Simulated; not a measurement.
# BaMoO3 (Pm-3m): from the cell to its phonons

Aim: the phonons of BaMoO3 (Pm-3m) at a cell relaxed beforehand at this level. After the zone centre comes a 4×4×4 q mesh on a 12×12×12 k mesh.

Program: an electronic-structure code. Level of theory: DFT PBEsol, scalar-relativistic, plane waves, PAW; PAW set soft_1. Results are calculated unless marked as measured.

**1. The starting structure**

It takes space group Pm-3m (No. 221, cubic). Conventional cell: a = 4.010 Å, b = 4.010 Å, c = 4.010 Å, α = 90.00°, β = 90.00°, γ = 90.00°. Nearest to Ba lie 12 O at 2.84 Å. Nearest to Mo lie 6 O at 2.00 Å. Nearest to O lie 2 Mo at 2.00 Å and 4 Ba at 2.84 Å. Farther neighbours and most contacts between anions are not listed.

**2. Linear response at the zone centre**

The cell comes from relaxations at this level that are not shown. The zone centre comes first: it holds the modes that light can see, as far as symmetry allows. No field response is asked, since the mesh shows no gap.

Contents of input.yaml:

```yaml
crystal:
  lattice:
    - [4.009611353, 0.0, 0.0]
    - [0.0, 4.009611353, 0.0]
    - [0.0, 0.0, 4.009611353]
  atoms:
    - { symbol: Ba, position: [0.5, 0.5, 0.5] }
    - { symbol: Mo, position: [0.0, 0.0, 0.0] }
    - { symbol: O, position: [0.0, 0.5, 0.0] }
    - { symbol: O, position: [0.0, 0.0, 0.5] }
    - { symbol: O, position: [0.5, 0.0, 0.0] }
kpoints:
  mp_grid: { grid: [12, 12, 12] }
hamiltonian:
  xc: pbesol
  pseudopotentials: { kind: paw, paw: { folder: soft_1 }, xc_functional: pbe }
scf:
  occupations: { method: methfessel_paxton, width: 0.2 }
output:
  eigenvalues: true
phonons:
  method: dfpt
```

On the command line:

```
$ dft run input.yaml --threads 4 --pin off --max-ram 10240MiB --backend cpu --events-out ev --progress --plain --runs-dir out
```

Numbers of over 12 decimals in the logs are rounded to 6 here.

The program printed:

```text
zone centre: on kpoints.mp_grid the ground state, and the responses unless they are solved on pairs of k-points, stand on 343 of the mesh's 1728 k-points, reduced under 8 symmetry operations, with k and −k counted as one. Each operation leaves every solved displacement unchanged or reverses it
Engine: dft, aarch64-unknown-linux-gnu
Pseudopotentials: kind: paw
Pseudopotential: Ba, paw, valence charge 10, recommended cutoff 420 eV (normal), soft_1/Ba.paw
Pseudopotential: Mo, paw, valence charge 14, recommended cutoff 420 eV (normal), soft_1/Mo.paw
Pseudopotential: O, paw, valence charge 6, recommended cutoff 420 eV (normal), soft_1/O.paw
Functional definition: PBEsol
  exchange = pbesol_x
  correlation = pbesol_c
Crystal: 5 atoms, lattice volume = 64.462 Å³
Basis set: ecut = 420 eV, 1237 PW (Γ), exchange–correlation on 54×54×54 points (8 copies of the dense FFT grid, shifted against one another)
Bands: 26, of which v1, the nominal top of the filled ones, is band 21 counted from 1 (20 counted from 0)
Symmetry: 48 space group operations
k-points: 343 of 1728 (irreducible under 8 space group operations)
Non-local potential: Ba, projectors of the file, l = 0: 3, l = 1: 2, l = 2: 2, l = 3: 2
Non-local potential: Mo, projectors of the file, l = 0: 3, l = 1: 2, l = 2: 2, l = 3: 1
Non-local potential: O, projectors of the file, l = 0: 2, l = 1: 2, l = 2: 1
PAW form: soft (Blöchl's): semilocal exchange-correlation on the pseudo side does not see the compensation charge
PAW frozen core: Ba, regenerated for the run's functional, and the local potential with it (the file was generated under x = pbe(κ = 0.804, μ = 0.219515), c = pbe(β = 0.066725))
PAW frozen core: Mo, regenerated for the run's functional, and the local potential with it (the file was generated under x = pbe(κ = 0.804, μ = 0.219515), c = pbe(β = 0.066725))
PAW frozen core: O, regenerated for the run's functional, and the local potential with it (the file was generated under x = pbe(κ = 0.804, μ = 0.219515), c = pbe(β = 0.066725))
PAW one-centre angular grid: Ba, 194 points (default); XC on 64 Gauss nodes
PAW one-centre angular grid: Mo, 590 points (default); XC on 64 Gauss nodes
PAW one-centre angular grid: O, 110 points (default); XC on 64 Gauss nodes
Initial density: superposition of atomic densities (chi_scale 0.1, normalization cell, long waves kept (reshape's long-wave potential 0.00 eV rms))
Initial wavefunctions: pseudopotential atomic-orbital guess
Functional: x = pbesol(κ = 0.804, μ = 0.123457), c = pbesol(β = 0.046)
SCF iter   1: F=—  HF=-12450.559147 eV  |F-HF|=—  |Δ(HF+E_count)|=         —  Δρ=9.31e-2  dr2=1.26e1  ethr=3.10e-3  ⟨swp⟩=7.8  Hψ=46532  notcnv=0
preconditioner: auto → Kerker (q_TF=auto, 2.540 Å⁻¹)  [metal: Δε(μ)=0.013 eV  Ē_g=12.437 eV  σ=0.200 eV  W_gap=0.05  n_scr=18 (ndim 8)  ℏωp=26.2 eV  f_vac=0.000  D(μ)=2.19/eV (n_scr^D=18)]
SCF iter   2: F=—  HF=-12448.245210 eV  |F-HF|=—  |Δ(HF+E_count)|=    2.31e0  S|Δr|=    0.00e0  Δρ=3.92e-2  dr2=1.82e0  ethr=3.10e-3  ⟨swp⟩=3.0  Hψ=21377  notcnv=0  defer=100
SCF iter   3: F=—  HF=-12447.807781 eV  |F-HF|=—  |Δ(HF+E_count)|=   4.37e-1  S|Δr|=    0.00e0  Δρ=1.50e-2  dr2=3.15e-1  ethr=3.10e-3  ⟨swp⟩=3.0  Hψ=17369  notcnv=0  defer=72
SCF iter   4: F=—  HF=-12447.712209 eV  |F-HF|=—  |Δ(HF+E_count)|=   9.56e-2  S|Δr|=    0.00e0  Δρ=6.74e-3  dr2=4.84e-2  ethr=7.50e-4  ⟨swp⟩=2.3  Hψ=15354  notcnv=0  defer=57
SCF iter   5: F=—  HF=-12447.696927 eV  |F-HF|=—  |Δ(HF+E_count)|=   1.53e-2  S|Δr|=    0.00e0  Δρ=3.32e-3  dr2=4.02e-3  ethr=1.15e-4  ⟨swp⟩=2.0  Hψ=15083  notcnv=0  defer=57
SCF iter   6: F=—  HF=-12447.696631 eV  |F-HF|=—  |Δ(HF+E_count)|=   2.96e-4  S|Δr|=    0.00e0  Δρ=5.93e-4  dr2=4.41e-4  ethr=9.56e-6  ⟨swp⟩=2.8  Hψ=14890  notcnv=0  defer=57
SCF iter   7: F=—  HF=-12447.696530 eV  |F-HF|=—  |Δ(HF+E_count)|=   1.02e-4  S|Δr|=    0.00e0  Δρ=1.60e-4  dr2=3.34e-5  ethr=1.05e-6  ⟨swp⟩=2.0  Hψ=13025  notcnv=0  defer=57
SCF iter   8: F=—  HF=-12447.696525 eV  |F-HF|=—  |Δ(HF+E_count)|=   4.75e-6  S|Δr|=    0.00e0  Δρ=3.78e-5  dr2=1.72e-6  ethr=7.96e-8  ⟨swp⟩=2.0  Hψ=12986  notcnv=0  defer=57
SCF iter   9: F=—  HF=-12447.696525 eV  |F-HF|=—  |Δ(HF+E_count)|=   1.85e-7  S|Δr|=    0.00e0  Δρ=9.90e-6  dr2=1.48e-7  ethr=4.10e-9  ⟨swp⟩=2.2  Hψ=13449  notcnv=0  defer=57
SCF iter  10: F=—  HF=-12447.696525 eV  |F-HF|=—  |Δ(HF+E_count)|=   1.82e-8  S|Δr|=    0.00e0  Δρ=1.06e-6  dr2=4.74e-10  ethr=3.53e-10  ⟨swp⟩=2.0  Hψ=13389  notcnv=0  defer=57
SCF iter  11: F=—  HF=-12447.696525 eV  |F-HF|=—  |Δ(HF+E_count)|=  3.13e-10  S|Δr|=    0.00e0  Δρ=1.87e-7  dr2=1.15e-11  ethr=1.13e-12  ⟨swp⟩=2.1  Hψ=14962  notcnv=0  defer=57
SCF iter  12: F=-12447.696525 eV  HF=-12447.696525 eV  |F-HF|=3.64e-12  |Δ(HF+E_count)|=  7.28e-12  S|Δr|=    0.00e0  Δρ=2.95e-8  dr2=4.12e-13  ethr=1.00e-12  ⟨swp⟩=9.5  Hψ=46119  notcnv=0
SCF 1 converged in 12 iterations: F = -12447.696525 eV  dr2 = 4.12e-13
  greatest PAW one-centre occupation: 0.999 electrons in one spin orbital (limit 2), on the Mo atom at site 1 (counted from 0), in its partial waves of l = 0
DFPT response loops at Γ: preconditioner auto → Kerker (q_TF=auto, 2.540 Å⁻¹) (partly filled bands, converged f_vac=0.000); β = 1.00, the filter's whole step (`scf.mixing.beta` (0.50) is not read by the response loops under this deck's `scf.mixing.preconditioner`; to damp them name `kerker` or `kerker_dos`, under which they read `scf.mixing.beta`, and type it under 1.00, their step now; both keys bind the ground state too); Broyden in place of MSR1
SCF converged after 12 iterations
Stability not checked: this state was not tested for a lower state beside it, because cold or Methfessel-Paxton smearing, or corrected tetrahedra, fill the levels in a way that the test cannot read (fill_not_monotonic; see scf.lower_state_search)
Free energy (F): -12447.696525 eV
Harris-Foulkes:  -12447.696525 eV  (|F-HF|=3.64e-12)
Internal energy: -12447.694757 eV  (E = F + TS)
E sigma→0 (E₀):  -12447.696083 eV
Entropy (-TS):   -0.001768 eV (-0.354 meV/atom)
Fermi energy:    14.611153 eV
Step filling:    the computed levels leave a gap of 0.0047 eV = 0.0 smearing widths at the electron count; against every level under it full and every level over it empty, smearing changes F+E_penalty+E_count by -1.771 meV and its σ→0 estimate by -1.329 meV
--- Per-component energies (eV) ---
  E_band       = -86.236167
  E_kinetic    = 1088.415060
  E_local      = -2312.656007  (includes V_loc(G=0)·N_el)
  E_nonlocal   = 401.597139
  E_hartree    = 844.874718
  E_xc         = -585.570726
  E_vxc        = -621.964838  (∫ρ·V_xc dr)
  E_paw        = -8734.025927  (= ΣΔE_a)
  E_vpaw       = -331.379284  (= ΣTr[D̂ρ^β])
  E_aug_tail   = 0.002335  (compensation charges beyond the density's cutoff)
  E_ewald      = -3150.797950
  E_core_change = 0.466601  (= ΣΔE_core)
  E_smearing   = -0.001768  (= −TS)
  E_closure    = -0.000000  (closes the sum)
  Σ components = -12447.696525   (vs F -12447.696525, Δ=0.00e0)
--- Band table (eV; the first three rows and the last of 343) ---
  k-point 0: bands = [... 17 lower, 10.9990, 10.9990, 10.9990, 12.6111, 12.6111, 12.6111, 16.2480, 16.2480, ... 1 higher]
  k-point 1: bands = [... 17 lower, 10.7843, 10.9302, 10.9302, 12.6221, 12.8451, 12.8451, 16.2491, 16.5421, ... 1 higher]
  k-point 2: bands = [... 17 lower, 10.3429, 10.8007, 10.8007, 12.6526, 13.3892, 13.3892, 16.2511, 16.9420, ... 1 higher]
  k-point 342: bands = [... 17 lower, 11.2394, 11.2394, 11.2394, 16.3353, 16.3353, 16.3353, 18.0627, 18.0627, ... 1 higher]
--- Phonons (Γ-DFPT): 4 representative perturbations + reference, on 343 of 1728 k-points (Σ response iterations 12) ---
  k mesh reduced under 8 symmetry operations, with k and −k counted as one. Each operation leaves every solved displacement unchanged or reverses it
  ASR residual: 2.251e-4 → 0.000e0 eV/Å²; symmetrization residual: 3.813e-6 eV/Å²
  ASR residual per site (eV/Å²): 1.52e-6 2.25e-4 1.70e-4 1.70e-4 1.70e-4
  Γ frequencies (cm⁻¹): 0.00 0.00 0.00 138.42 138.42 138.42 349.49 349.49 349.49 391.27 391.27 391.27 556.34 556.34 556.34
  non-analytic LO–TO correction: not included (Born effective charges unavailable; polar crystals: no LO–TO splitting at Γ)
```

The job ended after 90 s (4 threads of Arm Neoverse V1, shared host; peak memory 2 GiB).

The column dr2 measures how far the density is from self-consistency, as an energy; F and HF (Harris–Foulkes) agree once it is small.

This run has no spin polarisation, although Mo can carry a moment.

This step gave:

- volume per atom: 12.89 Å³
- gap on the k-mesh: 0 eV
- sum-rule residual before enforcement: 2.25e-4 eV/Å²
- point group: m-3m
- highest optical mode at the zone centre (no LO-TO term): 556.3 cm⁻¹
- lowest optical zone-centre mode: 138.4 cm⁻¹

Patterns of degenerate modes are one choice out of their space. Modes at Γ, with each element's share of the kinetic energy:

```
mode  frequency (cm⁻¹)  symmetry  Ba %  Mo %  O %
   1               0.0  acoustic    49    34   17
   2               0.0  acoustic    49    34   17
   3               0.0  acoustic    49    34   17
   4             138.4       T1u    51    34   15
   5             138.4       T1u    51    34   15
   6             138.4       T1u    51    34   15
   7             349.5       T2u     0     0  100
   8             349.5       T2u     0     0  100
   9             349.5       T2u     0     0  100
  10             391.3       T1u     0    26   74
  11             391.3       T1u     0    26   74
  12             391.3       T1u     0    26   74
  13             556.3       T1u     0     6   94
  14             556.3       T1u     0     6   94
  15             556.3       T1u     0     6   94
```

Displacements in mode 6 (138.4 cm⁻¹), the largest set to 1:
```
Ba1  0.00 -0.18  1.00
Mo2  0.00  0.18 -0.97
O3   0.00  0.18 -0.89
O4   0.00  0.16 -0.97
O5   0.00  0.16 -0.89
```

Displacements in mode 10 (391.3 cm⁻¹), the largest set to 1:
```
Ba1  0.00  0.00 -0.01
Mo2  0.00  0.09 -0.34
O3   0.00 -0.04  1.00
O4   0.00 -0.26  0.16
O5   0.00 -0.26  1.00
```

Before it was imposed, the acoustic sum rule was missed by 2.3e-4 eV/Å². Small misses are needed for a sound result but don't prove that mesh and cutoff are converged. The lowest optical mode is real, 138 cm⁻¹.

(Continued in part 2 of 3.)

[Logs are printed without paths, hosts, clocks, repeated set-up lines and the standing remarks that a program may print on its own settings, such as how far it seeks lower states.]

[Hosts, paths, dates, database ids (printed as entryN), source tags and the programs' standing remarks are cut or masked in the printed files.]
